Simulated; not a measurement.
# The hydrogen on a lattice site H_F in KF (Fm-3m) at charge +1, part 3 of 3

Aim: the structure, spin and electronic states of H_F in KF (Fm-3m) with charge +1. The model is a cell of 54 host atoms with 1 F taken out and 1 H put in.

Plane-wave PAW DFT, PBEsol and HSE06; relaxation and single points of a defect supercell at fixed charge in a uniform background.

So far. Step 3 (Relaxing the atoms, HSE06): The largest force component ends at 0.0297 eV/Å, within the tolerance of 0.03 eV/Å. Step 4 (Single point on the relaxed structure): Under HSE06 at one point at (¼, ¼, ¼), the highest filled state is spin down, spread over 14 of 54 atoms, and the lowest empty one, 4.61 eV above it, is spin down, spread over 2 of 54 atoms.

### 4. Single point on the relaxed structure (continued)

Level of this step: plane-wave PAW DFT, HSE06; single point of a supercell at fixed charge in a uniform background; PAW set soft_1.

Valence density in the ac plane at fractional y = 0.500, through the centre, with atoms of F and H within 0.45 Å of it. It is the smooth field of the valence electrons, not physical close to the nuclei.

Ten steps, logarithmic in the rise over the least value, from '_' (0 e/Å³) to '@' (11 e/Å³), each cell a mean:
```
________________________________________________________________
____..::::::..__________..::::::..____________..::--::..________
____::==****==::________..--++**++--..________::==**##++--..____
____::++%%@@%%++::______..--**@@@@##--..______..==##@@@@**--..__
____..--**@@@@##==..______..==%%@@%%++::________::++%%@@##==..__
________::==**++--..________..--++**==::..________..--++++--..__
__________..::::....____________..::::..______________........__
________________________________________________________________
________________________________________________________________
____..::--::..________________________________..::--::..________
____::==**##++::__________..::::::..__________::++**##++::______
____..==%%@@@@**::__________::====--..________::++%%@@%%++::____
______::++%%@@##==..________..--==--..__________--**%%@@##--..__
________::==++++--..____________......____________::==++++--..__
____________......__________________________________........____
________________________________________________________________
____________________________..__________________....____________
____..::--::..__________..::----::..__________..------..________
__..::++##**==::________..--**####==..________::++####++--..____
____::++%%@@%%++::________--**@@@@%%==..______..++%%@@@@**::____
____..--**%%%%**--..______..--##%%%%++::________::++%%%%**==..__
________::==++==--..________..::====--::__________..--====--..__
__________........______________........______________......____
________________________________________________________________
```
Columns run along a (11.3 Å), rows up along c (11.3 Å). Atoms in or near the plane, at fractional coordinates: F at (0.17, 0.17), F at (0.17, 0.50), F at (0.17, 0.83), F at (0.50, 0.17), H at (0.50, 0.50), F at (0.50, 0.83), F at (0.83, 0.17), F at (0.83, 0.50), F at (0.83, 0.83).

Electrostatic potential energy in the ac plane at fractional y = 0.500, through the centre, with atoms of F and H within 0.45 Å of it. With pseudopotentials it is smooth inside the atoms' cores, unlike the true potential.

Values in eV, 13 rows by 16 columns, each cell a mean:
```
  7   8   8   7   7   7   8   8   8   7   7   8   8   8   7   6
  8   6 -17  -1   8   7   8 -14  -7   8   7   8  -7 -17   5   7
  7   8 -15 -23   8   8   8  -8 -27   4   8   8   3 -22  -7   8
  7   7   8   7   8   7   7   8   7   8   8   7   7   8   8   8
  7   8   8   7   7   6   6   6   6   7   7   8   8   8   7   7
  8   7  -7   5   7   6   5   1   3   6   7   9  -2  -2   8   7
  7   7 -24 -23   8   7   5  -7 -16   4   6   8  -7 -31  -2   8
  7   7   7   2   8   7   6   5   3   5   6   6   8   3   6   8
  7   7   7   7   7   7   7   7   6   6   6   7   7   8   7   7
  8   8   5   8   7   7   9   3   7   7   7   8   4   5   8   7
  8   3 -29 -11   8   7   8 -21 -25   6   8   8 -12 -29   1   8
  7   8  -2  -8   9   7   7   5  -8   6   8   7   7  -6   2   8
  7   7   8   8   8   7   7   7   8   8   7   7   7   8   8   8
```
Columns run along a (11.3 Å; values clipped at the 3rd and 97th percentile), rows up along c (11.3 Å). Atoms in or near the plane, at fractional coordinates: F at (0.17, 0.17), F at (0.17, 0.50), F at (0.17, 0.83), F at (0.50, 0.17), H at (0.50, 0.50), F at (0.50, 0.83), F at (0.83, 0.17), F at (0.83, 0.50), F at (0.83, 0.83).

From the caveats of place-levels on the HSE06 run of this state at one point at (¼, ¼, ¼), each cut to its opening words:

- charge +1 (1 μB): how wide its charge is, is not read beside other atoms or cores, and a band state would take no correction
- charge +1 (1 μB): its alignment with the host at atomic sites is doubtful: the cell is too small to show whether the defect's potential has decayed: take a larger one
- charge +1 (1 μB): flagged: stability check not made

### 5. Results

| Quantity | Value |
| --- | --- |
| charge | +1 |
| total moment | 1.00 μB, locked in the input |
| energy gained in the first finished relaxation of this state as set up | 0.86 eV, from the randomly displaced start |
| largest displacement from the ideal sites (PBEsol) | 0.20 Å |
| neighbours of H28 (PBEsol) | K 2.85, K 2.85, K 2.86, K 2.86, K 2.86, K 2.87 Å |
| correction by place-levels, image charge and alignment (HSE06) | 0.30 eV |
| move of H28 off its site | 0.01 Å |
| highest filled state at the first k-point | spin down, spread over 14 of 54 atoms |
| lowest empty state at the first k-point | 4.61 eV above it, spin down, spread over 2 of 54 atoms |
| largest moment in an atom's sphere | 0.86 μB on H28, 0.0 Å from the centre |
| largest contact hyperfine coupling | 1477 MHz (1H, H28) |

**Reading.** At charge +1 the cell relaxes by 0.86 eV from its start (a figure that depends in part on that start) in its first finished relaxation; after the last one (PBEsol) atoms stand up to 0.20 Å from the ideal sites; at the first k-point the highest filled state is spread over 14 of 54 atoms and the lowest empty one lies 4.61 eV above it. place-levels (HSE06) holds charge +1 at 1 μB, and puts (+1/0) at 2.71 eV above the valence top, with a gap of 8.30 eV. The energy fell by 0.865 eV from the randomly displaced start; against the sites as typed, K29 ends farthest off, by 0.20 Å, once the mean shift is taken out. The forces under HSE06 were under the tolerance (0.03 eV/Å) from the start, so no atom moved. Keep in mind: one k-point off the zone centre stands for the whole zone.

Measured cost of this study's runs, whether or not they are used above, on shared hosts:

| run | level | formula | atoms | charge | k-mesh | cutoff | hardware | runs | wall time |
| --- | --- | --- | --- | --- | --- | --- | --- | --- | --- |
| SCF | PBEsol | KF | 2 to 54 | 0 | 1×1×1 to 9×9×9 | 420 eV | 8 threads of Arm Neoverse V2 | 2 | 0.72 to 2.2 s each |
| relaxation of atoms | PBEsol, spin-polarised | K27HF26 | 54 | -1 to +1 | 1×1×1 | 420 eV | 8 threads of Arm Neoverse V2 | 2 | 42 to 48 s each |
| relaxation of atoms | PBEsol | K27HF26 | 54 | 0 | 1×1×1 | 420 eV | 8 threads of Arm Neoverse V2 | 1 | 20 s |
| write-host-input (post-processing) | – | KF | 2 | 0 | – | – | 8 threads of Arm Neoverse V2 | 3 | 0.32 to 1.4 s each |
| relaxation of atoms, from a saved state | HSE06, spin-polarised | K27HF26 | 54 | -1 to +1 | 1×1×1 | 420 eV | 8 threads of Arm Neoverse V2 | 2 | 94 to 95 s each |
| relaxation of atoms, from a saved state | HSE06 | K27HF26 | 54 | 0 | 1×1×1 | 420 eV | 8 threads of Arm Neoverse V2 | 1 | 1.8 min |
| SCF and fields at the nuclei, from a saved state | HSE06, spin-polarised | K27HF26 | 54 | -1 to +1 | 1×1×1 | 420 eV | 8 threads of Arm Neoverse V2 | 2 | 4.6 to 4.7 min each |
| SCF, from a saved state | HSE06 | K27HF26 | 54 | 0 | 1×1×1 | 420 eV | 8 threads of Arm Neoverse V2 | 1 | 1.8 min |
| SCF | HSE06 | KF | 54 | 0 | 1×1×1 | 420 eV | 8 threads of Arm Neoverse V2 | 2 | 45 to 97 s each |
| place-levels (post-processing) | HSE06 | K27HF26 | 54 | 0 | – | – | 8 threads of Arm Neoverse V2 | 1 | 0.18 s |
| place-levels (post-processing) (altered settings) | HSE06 | K27HF26 | 54 | 0 | – | – | 8 threads of Arm Neoverse V2 | 1 | 0.17 s |
| cell relaxation | PBEsol | KF | 2 | 0 | 9×9×9 | 420 eV | 4 threads of Intel Xeon Platinum 8259CL at 2.50GHz (Skylake/Cascade Lake) | 1 | 5.4 s |
| DFPT phonons | PBEsol | KF | 2 | 0 | 8×8×8 | 420 eV | 4 threads of Intel Xeon Platinum 8259CL at 2.50GHz (Skylake/Cascade Lake) | 1 | 7.3 s |
| relaxation of atoms | HSE06 | F; H | 2 | 0 | 1×1×1 | 420 eV | 4 threads of Arm Neoverse V1 | 2 | 9.5 to 18 s each |
| SCF | HSE06 | K | 1 | 0 | 6×6×6 | 420 eV | 4 threads of Arm Neoverse V1 | 1 | 8 s |

Each time is that of one step. Some steps read the files of earlier runs, which need not all be listed here.

[Logs are printed without paths, hosts, clocks, repeated set-up lines and the standing remarks that a program may print on its own settings, such as how far it seeks lower states.]

[Hosts, paths, dates, database ids (printed as entryN), source tags and the programs' standing remarks are cut or masked in the printed files.]

[A defect's name tells the site on which it was built; relaxed atoms can leave that site.]

[For some hosts the program warned that the k-mesh of the response run may be too coarse for force constants and the static dielectric constant; such warnings are not shown here.]
